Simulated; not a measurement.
## Cu_Si in SiC (P6_3mc): charge-transition levels and formation energies

Wanted: the transition levels of a substitutional impurity in SiC (P6_3mc), from a cell of 108 host atoms with 1 Si taken out and 1 Cu put in.

Calculated with an electronic-structure code; place-levels on r2SCAN runs: charge-transition levels and formation energies with image-charge correction and potential alignment at the atomic sites; PAW set soft_1.

The experiments to compare with:

For SiC, 6H (bulk crystal, literature), “Charge spill-out and work function of few-layer graphene on SiC(0001)” (2018, arxiv:1806.04908) quotes earlier work: band gap (indirect gap, experimental literature value) 3.03 eV [Literature value cited in passing in the theory part; temperature and measurement method …].

In doubt: warnings of the run leave room for a lower electronic state (in some of the runs), so energies may not be the lowest and differences between runs may mislead.

**1. Set-up**

The cell holds 108 atoms: 53 Si, 54 C and 1 Cu. Cell: a = 9.236 Å, b = 9.236 Å, c = 15.108 Å, α = 90.0°, β = 90.0°, γ = 120.0°. It derives from SiC (space group P6_3mc). Nearest the centre at fractional (0.667, 0.667, 0.500): Cu101 at 0.00 Å, C71 at 1.89 Å, C107 at 1.89 Å, C59 at 1.89 Å, C104 at 1.89 Å, Si77 at 3.08 Å, Si53 at 3.08 Å, Si5 at 3.08 Å.

Screening for the image-charge correction: ε∞ = (7.09, 7.09, 7.35), ε0 = (10.43, 10.43, 10.95), computed on the host (DFPT, PBEsol, on the r2SCAN cell), and a cell off the functional's own equilibrium shifts the ionic part.

The cell's shortest repeat is 9.2 Å.

**2. The runs of each charge state**

A transition level is the Fermi level at which two charge states cost the same, so each charge needs its own total energy, at its own relaxed structure.

Each atom starts 0.05 Å or so off its site in a random direction: a symmetric start keeps its symmetry, and would miss off-centre moves and Jahn–Teller distortions. Forces are taken at one point at (¼, ¼, ¼). The cell holds 1 electron more than the neutral one, with a uniform background that keeps it neutral on the whole.

The sampling was tested on the host first: at the k-points planned (1x1x1 shifted 0.25 0.25 0.25) its energy lies -0.041 eV an atom from the dense-mesh value, a large miss, so this sampling is coarse for the host.

One state's input; the others differ in charge, spin, start and seed, and in occupations where the table says so.

The input, qm1.relax/input.yaml:

```yaml
crystal:
  lattice:
    - [3.07866498, 0.0, 0.0]
    - [-1.53933249, 2.66620208, 0.0]
    - [0.0, 0.0, 15.1078644]
  atoms:
    - { symbol: Si, position: [0.33333333, 0.66666667, 0.8329854] }
    - { symbol: Si, position: [0.66666667, 0.33333333, 0.3329854] }
    - { symbol: Si, position: [0.66666667, 0.33333333, 0.66650102] }
    - { symbol: Si, position: [0.33333333, 0.66666667, 0.16650102] }
    - { symbol: Si, position: [0.0, 0.0, 0.49972248] }
    - { symbol: Si, position: [0.0, 0.0, 0.99972248] }
    - { symbol: C, position: [0.0, 0.0, 0.87436694] }
    - { symbol: C, position: [0.0, 0.0, 0.37436694] }
    - { symbol: C, position: [0.33333333, 0.66666667, 0.70799668] }
    - { symbol: C, position: [0.66666667, 0.33333333, 0.20799668] }
    - { symbol: C, position: [0.66666667, 0.33333333, 0.54152848] }
    - { symbol: C, position: [0.33333333, 0.66666667, 0.04152848] }
  supercell: [3, 3, 1]
  defects: [{ substitution: { at: 100, symbol: Cu } }]
total_charge: -1
basis:
  ecutwfc: 500
  xc_grid: 2
hamiltonian:
  xc: r2scan
  pseudopotentials: { kind: paw, paw: { folder: soft_1 } }
kpoints:
  mp_grid: { grid: [1, 1, 1], shift: [0.25, 0.25, 0.25] }
scf:
  occupations: { method: fixed }
  max_iter: 60
output:
  forces: true
  charged_corrections:
    epsilon: [7.09, 7.09, 7.35]
    static_epsilon: [10.43, 10.43, 10.95]
relax:
  f_tol: 0.02
  max_steps: 80
  random_displacement: { amplitude: 0.05, seed: 5331 }
checkpoint:
  write: "../qm1.relax.run"
  compress: false
  write_wavefunctions: true
  write_every: 100000
```

Started as:

```
dft run input.yaml --threads 4 --pin off --max-ram 15073MiB --backend cpu --events-out ev --progress --plain --runs-dir out
```

Defect states can disperse in a cell of this size, so the energy is taken again at a 2×2×2 shifted mesh, on the relaxed structure.

The run of this state that the levels use, under r2SCAN:

The input, qm1.point/input.yaml:

```yaml
crystal:
  checkpoint: "../qm1.relax.run"
  host: checkpoint
total_charge: -1
basis:
  ecutwfc: 500
  xc_grid: 2
hamiltonian:
  xc: r2scan
  pseudopotentials: { kind: paw, paw: { folder: soft_1 } }
kpoints:
  mp_grid: { grid: [2, 2, 2], shift: [0.5, 0.5, 0.5] }
scf:
  occupations: { method: fermi_dirac, width: 0.01 }
  max_iter: 60
output:
  forces: true
  eigenvalues: true
  charged_corrections:
    epsilon: [7.09, 7.09, 7.35]
    static_epsilon: [10.43, 10.43, 10.95]
    defect_position: [0.666667, 0.666667, 0.499722]
  eigenstates: { localisation: true }
  populations: true
  band_densities: [{ bands: [v1, v1] }, { bands: [c1, c1] }]
  write_density: true
  write_potential: true
  volumetric_format: npy
  elf: true
checkpoint:
  read: "../qm1.relax.run"
  write: "../qm1.point.run"
  compress: false
  write_wavefunctions: false
  write_every: 100000
```

Relaxations under r2SCAN at one point at (¼, ¼, ¼); times on 4 threads of Arm Neoverse V2, shared host:

```
charge  moment (μB)  occupations    outcome  steps  largest displacement against the far atoms (Å)     time
    −1            0        fixed  converged     16                                            0.14   10 min
    −1            2        fixed  converged      6                                            0.13  8.5 min
     0            1        fixed  converged      6                                            0.12  8.6 min
    +1            0        fixed  converged      7                                            0.13  4.6 min
    +1            2        fixed  converged      6                                            0.11  8.4 min
```

Single points under r2SCAN at a 2×2×2 shifted mesh; times on 4 threads of Arm Neoverse V2, shared host:

```csv
charge,moment (μB),occupations,outcome,time
−1,0,fermi-dirac,converged,4.6 min
−1,2,fermi-dirac,converged,11 min
0,1,fermi-dirac,converged,11 min
+1,0,fermi-dirac,converged,4 min
+1,2,fermi-dirac,converged,9.3 min
```

Distances (Å) from Cu101 to the nearest atoms after relaxation with r2SCAN:

```csv
charge,moment (μB),1.,2.,3.,4.,5.,6.
−1,0,C 1.99,C 1.99,C 2.00,C 2.00,Si 3.01,Si 3.05
−1,2,C 1.97,C 1.97,C 2.02,C 2.03,Si 3.01,Si 3.01
0,1,C 1.98,C 1.99,C 2.00,C 2.01,Si 3.05,Si 3.05
+1,0,C 1.94,C 1.94,C 2.02,C 2.05,Si 2.99,Si 3.00
+1,2,C 1.98,C 1.99,C 1.99,C 2.00,Si 3.06,Si 3.06
```

**3. Levels against the band edges, r2SCAN**

A charged cell interacts with its images and the background, and its potential has another zero than the host's. place-levels removes the first by a point-charge model, screened by the static dielectric constant since the ions have relaxed around the charge, and the second by comparing potentials at atoms far from the defect.

The host is a run of the defect-free crystal in the same cutoffs, grids and k-points, so that basis and sampling errors cancel in part in the differences. The host is run in a cell of 12 atoms on a matching mesh. Its band edges are searched through the zone by a band path, so the gap is smaller than, or equal to, that on the mesh. Chemical potentials are energies per atom of Si (diamond) and Cu (fcc), run with the same functional and cutoff.

The input, levels.point.yaml:

```yaml
host:
  run: host.point.run
states: [qm1.point.run, qm1_M2.point.run, q0_M1.point.run, qp1.point.run, qp1_M2.point.run]
geometry_from:
  qm1.point.run: qm1.relax.run
  qm1_M2.point.run: qm1_M2.relax.run
  q0_M1.point.run: q0_M1.relax.run
  qp1.point.run: qp1.relax.run
  qp1_M2.point.run: qp1_M2.relax.run
  host.point.run: host.relax.run
chemical_potentials:
  Si:
    energy: -639.06578
    dataset: <sha256 of the dataset>
  Cu:
    energy: -6631.253193
    dataset: "<sha256 of the dataset>"
epsilon: [7.09, 7.09, 7.35]
static_epsilon: [10.43, 10.43, 10.95]
vertical:
  - { from: qm1.point.run, to: qm1.point_neutral.run }
  - { from: qm1_M2.point.run, to: qm1_M2.point_neutral.run }
  - { from: qp1.point.run, to: qp1.point_neutral.run }
  - { from: qp1_M2.point.run, to: qp1_M2.point_neutral.run }
```

Started as:

```
dft place-levels levels.point.yaml -- --threads 4 --pin off --max-ram 15073MiB
```

Numbers of over 12 decimals in the logs are rounded to 6 here.

The log of the run:

```text
[... repeated set-up lines and file paths are left out, and long positions are rounded to six places ...]
(+1/0) 0.140 eV above the valence edge, 2.228 eV under the conduction edge
(0/-1) 0.859 eV above the valence edge, 1.509 eV under the conduction edge
formation energy of charge +1: +5.266 eV with the Fermi level at the valence edge
formation energy of charge 0: +5.407 eV with the Fermi level at the valence edge
formation energy of charge -1: +6.266 eV with the Fermi level at the valence edge
vertical -1 to 0: no energy, since no alignment is typed
  the change from vertical[0].from (qm1.point.run) to vertical[0].to (qm1.point_neutral.run): by its potential at epsilon [7.09, 7.09, 7.35] it stands at 0.604 0.714 0.496, with an rms radius of about 2.5 Å (1.1 1.2 1.9 Å across the planes of the cell's [...]
vertical -1 to 0: no energy, since no alignment is typed
  the change from vertical[1].from (qm1_M2.point.run) to vertical[1].to (qm1_M2.point_neutral.run): by its potential at epsilon [7.09, 7.09, 7.35] it stands at 0.613 0.709 0.504, with an rms radius of about 2.6 Å (1.4 1.4 1.7 Å across the planes of the cell's [...]
vertical +1 to 0: no energy, since no alignment is typed
  the change from vertical[2].from (qp1.point.run) to vertical[2].to (qp1.point_neutral.run): by its spins about the atoms it stands at 0.578 0.616 0.466, with an rms radius of about 2.7 Å (0.0 1.6 2.2 Å across the planes of the cell's vectors); [...]
vertical +1 to 0: no energy, since no alignment is typed
  the change from vertical[3].from (qp1_M2.point.run) to vertical[3].to (qp1_M2.point_neutral.run): by its potential at epsilon [7.09, 7.09, 7.35] it stands at 0.576 0.741 0.521, with an rms radius of about 3.2 Å (1.7 1.8 2.1 Å across the planes of the cell's [...]
  edges by r2scan, gap 2.368 eV; the host is sampled to repeats of 18.47 Å
  the defect's cells are sampled to repeats of 18.47 Å, like sampling
  charge +1: -54128.2879 eV with its correction of +0.149 eV, at epsilon [10.43, 10.43, 10.95], aligned at sites: -0.0178 eV, mean over 73 atomic sites at or beyond 4.62 Å from the host's site at [0.6663, 0.6671, 0.4997] by the defect at [0.6667, 0.6667, [...]
  states[4] (qp1_M2.point.run): levels filled in part (TS 0.003 eV): its energy is of no whole electron's
  charge 0: +0.000 eV for its dipole among its images, +0.000 omitted
  charge -1: -54108.4196 eV with its correction of +0.130 eV, at epsilon [10.43, 10.43, 10.95], aligned at sites: +0.0367 eV, mean over 73 atomic sites at or beyond 4.62 Å from the host's site at [0.6663, 0.6671, 0.4997] by the defect at [0.6667, 0.6667, [...]
  states[1] (qm1_M2.point.run): levels filled in part (TS 0.001 eV): its energy is of no whole electron's
  charge +1: states[3] (qp1.point.run) stands 0.155 eV higher, with a moment of 0.00 μB against 2.00
  charge -1: states[0] (qm1.point.run) stands 0.258 eV higher, with a moment of 0.00 μB against 2.00
  states[0] (qm1.point.run): levels filled in part (TS 0.011 eV): its energy is of no whole electron's
  of states[4] (qp1_M2.point.run): it parts from the run at its places by a charge that spreads by about 1.8 Å along one vector (1.4 Å or more is wide), by its potential at epsilon [7.09, 7.09, 7.35], taken for that of held ions (one typed too small widens [...]
  of states[2] (q0_M1.point.run): stability_check_not_made
  of states[1] (qm1_M2.point.run): it parts from the run at its places by a charge that spreads by about 1.4 Å along one vector (1.4 Å or more is wide), by its potential at epsilon [7.09, 7.09, 7.35], taken for that of held ions (one typed too small widens [...]
  of states[3] (qp1.point.run): it parts from the run at its places by a charge that spreads by about 1.6 Å along one vector (1.4 Å or more is wide), by the spins about the atoms, where the cell does not tell a trapped carrier from a band state. [...]
  of states[0] (qm1.point.run): the host's ions (past the first shell or, of a walk that freed a part, those that it held) aren't shown at rest: they stand up to 0.065 Å off their sites, 0.56 of a continuum's relaxation, the totals under the two constants [...]
  vertical[0].from (qm1.point.run): levels filled in part (TS 0.011 eV): its energy is of no whole electron's
  of vertical[0].from (qm1.point.run): of the run under geometry_from: earlier_solves_read_negative
  of vertical[0].to (qm1.point_neutral.run): stability_check_not_made
  vertical[1].from (qm1_M2.point.run): levels filled in part (TS 0.001 eV): its energy is of no whole electron's
  of vertical[1].from (qm1_M2.point.run): stability_check_not_made; [...]
  of vertical[1].to (qm1_M2.point_neutral.run): it set out from the moments of a save, which an earlier run chose (saved_moments_taken); stability_check_not_made
  of vertical[2].from (qp1.point.run): it parts from the run at its places by a charge that spreads by about 1.6 Å along one vector (1.4 Å or more is wide), by the spins about the atoms, where the cell does not tell a trapped carrier from a band state. [...]
  of vertical[2].to (qp1.point_neutral.run): stability_check_not_made
  vertical[3].from (qp1_M2.point.run): levels filled in part (TS 0.003 eV): its energy is of no whole electron's
  of vertical[3].from (qp1_M2.point.run): stability_check_not_made; [...]
  of vertical[3].to (qp1_M2.point_neutral.run): it set out from the moments of a save, which an earlier run chose (saved_moments_taken); seeded_moment_not_kept; stability_check_not_made
```

Wall time 0.81 s (4 threads of Arm Neoverse V2, shared host).

Levels between the charges placed, in eV above the valence top:

```csv
,gap (eV),(+1/0),(0/−1)
r2SCAN,2.37,0.14,0.86
```

Corrections by state:

| charge | moment (μB) | image terms and alignment (eV) | band filling (eV) | ε used | over the lowest of its charge, as the program ranks them, band filling apart (eV) |
| --- | --- | --- | --- | --- | --- |
| +1 | 2.0 | 0.149 | - | principal values (10.43, 10.43, 10.95) | 0.000 |
| 0 | 1.0 | 0.000 | - | - | 0.000 |
| −1 | 2.0 | 0.130 | - | principal values (10.43, 10.43, 10.95) | 0.000 |
| +1 | 0.0 | 0.145 | - | principal values (10.43, 10.43, 10.95) | 0.155 |
| −1 | 0.0 | 0.150 | - | principal values (10.43, 10.43, 10.95) | 0.258 |

The charged structures listed were also run neutral, and place-levels reads from each pair, by the potential or the spins, how wide the charge is by which they differ; that can be the carrier of either run.

```csv
charge,rms radius (Å),spread where it is widest against the cell (Å),wide from (Å),reading
+1,3.2,1.77,1.39,wide
−1,2.6,1.43,1.39,wide
```

The neutral runs of these pairs need not share the spin of the lowest neutral state, and very wide values only mean spread over the cell.

From the program's caveats on the states, each cut to its opening words:

- charge +1 (2 μB): it parts from the run at its places by a charge that spreads by about 1.8 Å along one vector (1.4 Å or more is wide), by its potential at epsilon [7.09, 7.09, [...]
- charge +1 (2 μB): the host's ions (past the first shell or, of a walk that freed a part, those that it held) aren't shown at rest: they stand up to 0.041 Å off their sites, 0.71 [...]
- charge +1 (2 μB), 0 (1 μB), −1 (2 μB): flagged: stability check not made
- charge −1 (2 μB): it parts from the run at its places by a charge that spreads by about 1.4 Å along one vector (1.4 Å or more is wide), by its potential at epsilon [7.09, 7.09, [...]
- charge −1 (2 μB): the host's ions (past the first shell or, of a walk that freed a part, those that it held) aren't shown at rest: they stand up to 0.026 Å off their sites, 0.60 [...]
- charge +1: it parts from the run at its places by a charge that spreads by about 1.6 Å along one vector (1.4 Å or more is wide), by the spins about the atoms, where the [...]
- charge +1: the host's ions (past the first shell or, of a walk that freed a part, those that it held) aren't shown at rest: they stand up to 0.042 Å off their sites, 0.41 [...]
- charge −1: the host's ions (past the first shell or, of a walk that freed a part, those that it held) aren't shown at rest: they stand up to 0.065 Å off their sites, 0.56 [...]

The host's formation energy from the elements is -0.356 eV per atom; it sets how far the chemical potentials can move.

Limit set by the element alone; other compounds of these elements are not counted. Chemical potentials from the elements' reference states: C 0.00 eV, Si -0.71 eV, Cu 0.00 eV. Formation energy by charge state (C-rich; gap 2.37 eV):

| charge | at valence top (eV) | at conduction bottom (eV) | correction included (eV) |
| --- | --- | --- | --- |
| +1 | 4.55 | 6.92 | 0.15 |
| 0 | 4.69 | 4.69 | 0.00 |
| −1 | 5.55 | 3.19 | 0.13 |

| Fermi level (eV) | lowest formation energy (eV) |
| --- | --- |
| 0.00 | 4.55 |
| 0.22 | 4.69 |
| 0.43 | 4.69 |
| 0.65 | 4.69 |
| 0.86 | 4.69 |
| 1.08 | 4.48 |
| 1.29 | 4.26 |
| 1.51 | 4.05 |
| 1.72 | 3.83 |
| 1.94 | 3.62 |
| 2.15 | 3.40 |
| 2.37 | 3.19 |

Limit set by the element alone; other compounds of these elements are not counted. Chemical potentials from the elements' reference states: Si 0.00 eV, C -0.71 eV, Cu 0.00 eV. Formation energies (Si-rich), with the Fermi level at the valence top and at the conduction bottom (gap 2.37 eV):

```csv
charge,at valence top (eV),at conduction bottom (eV),correction included (eV)
+1,5.27,7.63,0.15
0,5.41,5.41,0.00
−1,6.27,3.90,0.13
```

| Fermi level (eV) | lowest formation energy (eV) |
| --- | --- |
| 0.00 | 5.27 |
| 0.22 | 5.41 |
| 0.43 | 5.41 |
| 0.65 | 5.41 |
| 0.86 | 5.41 |
| 1.08 | 5.19 |
| 1.29 | 4.97 |
| 1.51 | 4.76 |
| 1.72 | 4.54 |
| 1.94 | 4.33 |
| 2.15 | 4.11 |
| 2.37 | 3.90 |

**4. The same at the relaxations' own k-points**

The relaxations' own energies give the levels at their sampling, for comparison.

The input, levels.relax_mesh.yaml:

```yaml
host:
  run: host.relax.run
states: [qm1.relax.run, qm1_M2.relax.run, q0_M1.relax.run, qp1.relax.run, qp1_M2.relax.run]
chemical_potentials:
  Si:
    energy: -639.06578
    dataset: <sha256 of the dataset>
  Cu:
    energy: -6631.253193
    dataset: "<sha256 of the dataset>"
```

Started as:

```
dft place-levels levels.relax_mesh.yaml -- --threads 4 --pin off --max-ram 15073MiB
```

The log of the run:

```text
(+1/0) 0.043 eV above the valence edge, 2.336 eV under the conduction edge
(0/-1) 0.705 eV above the valence edge, 1.673 eV under the conduction edge
formation energy of charge +1: +5.608 eV with the Fermi level at the valence edge
formation energy of charge 0: +5.651 eV with the Fermi level at the valence edge
formation energy of charge -1: +6.356 eV with the Fermi level at the valence edge
  edges by r2scan, gap 2.378 eV; the host is sampled to repeats of 16.00 Å
[... the lines on each state left out ...]
```

The job ended after 0.22 s (4 threads).

Levels between neighbouring charges, in eV above the valence top:

```csv
,gap (eV),(+1/0),(0/−1)
"one point at (¼, ¼, ¼)",2.38,0.04,0.70
a 2×2×2 shifted mesh,2.37,0.14,0.86
```

Going from one point at (¼, ¼, ¼) to a 2×2×2 shifted mesh moves the levels that carry no band-filling term by up to 0.15 eV and formation energies against the elements by up to 0.34 eV.

**5. What came out**

* gap of the host: 2.37 eV (r2SCAN)
* level (plus 1/0): 0.14 eV above the valence top
* level (0/minus 1): 0.86 eV above the valence top
* lowest of the charges placed, just above the valence top (0.02 eV): +1
* lowest of the charges placed, just below the conduction bottom (0.02 eV): −1
* lowest formation energy at mid-gap of the charges run, C-rich: 4.37 eV
* lowest formation energy at mid-gap of the charges run, Si-rich: 5.08 eV

In words: Of the charges placed (−1, 0 and +1), the lowest changes at 0.14 eV (+1/0) and 0.86 eV (0/−1) above the valence top, in a gap of 2.37 eV. (+1/0) lies nearer to a band edge than the share of the finite-size correction in it (0.15 eV), and that correction holds for a localised charge alone. (+1/0) lies 0.14 eV from a band edge, less than the doubt on such levels. Charges above +1 and below −1 were not placed, so these runs say nothing of levels that involve them. States placed: +1 at 2 μB and 0 μB; 0 at 1 μB; −1 at 2 μB and 0 μB. Other spin states or structures, where not listed, weren't placed. Cu is taken at its element; compounds, which aren't counted here, bound the chemical potentials and would shift these formation energies. Going from one point at (¼, ¼, ¼) to a 2×2×2 shifted mesh moves the levels that carry no band-filling term by up to 0.15 eV and formation energies against the elements by up to 0.34 eV. Limits: r2SCAN makes the gap too small and tends to spread out bound carriers; force components of up to 0.78 eV/Å remain in a run at the final settings.

Calculation against experiment:

| quantity | measured | r2SCAN |
| --- | --- | --- |
| band gap (least gap of the host) (eV) | 3.03 | 2.37 (-0.66 eV) |

Measured values from arxiv:1806.04908 (2018).

**Verdict.** The band gap is off by -0.66 eV. Local and semilocal functionals usually give gaps below the measured ones. Zero-point and thermal motion shift the measured gap.

[Logs are printed without paths, hosts, clocks, repeated set-up lines and the standing remarks that a program may print on its own settings, such as how far it seeks lower states.]

[Hosts, paths, dates, database ids (printed as entryN), source tags and the programs' standing remarks are cut or masked in the printed files.]

[Where a table of states has a column of steps, it counts the stored structures, which are thinned; the runs took as many ionic steps or more.]

[A defect's name tells the site on which it was built; relaxed atoms can leave that site.]

[For some hosts the program warned that the k-mesh of the response run may be too coarse for force constants and the static dielectric constant; such warnings are not shown here.]
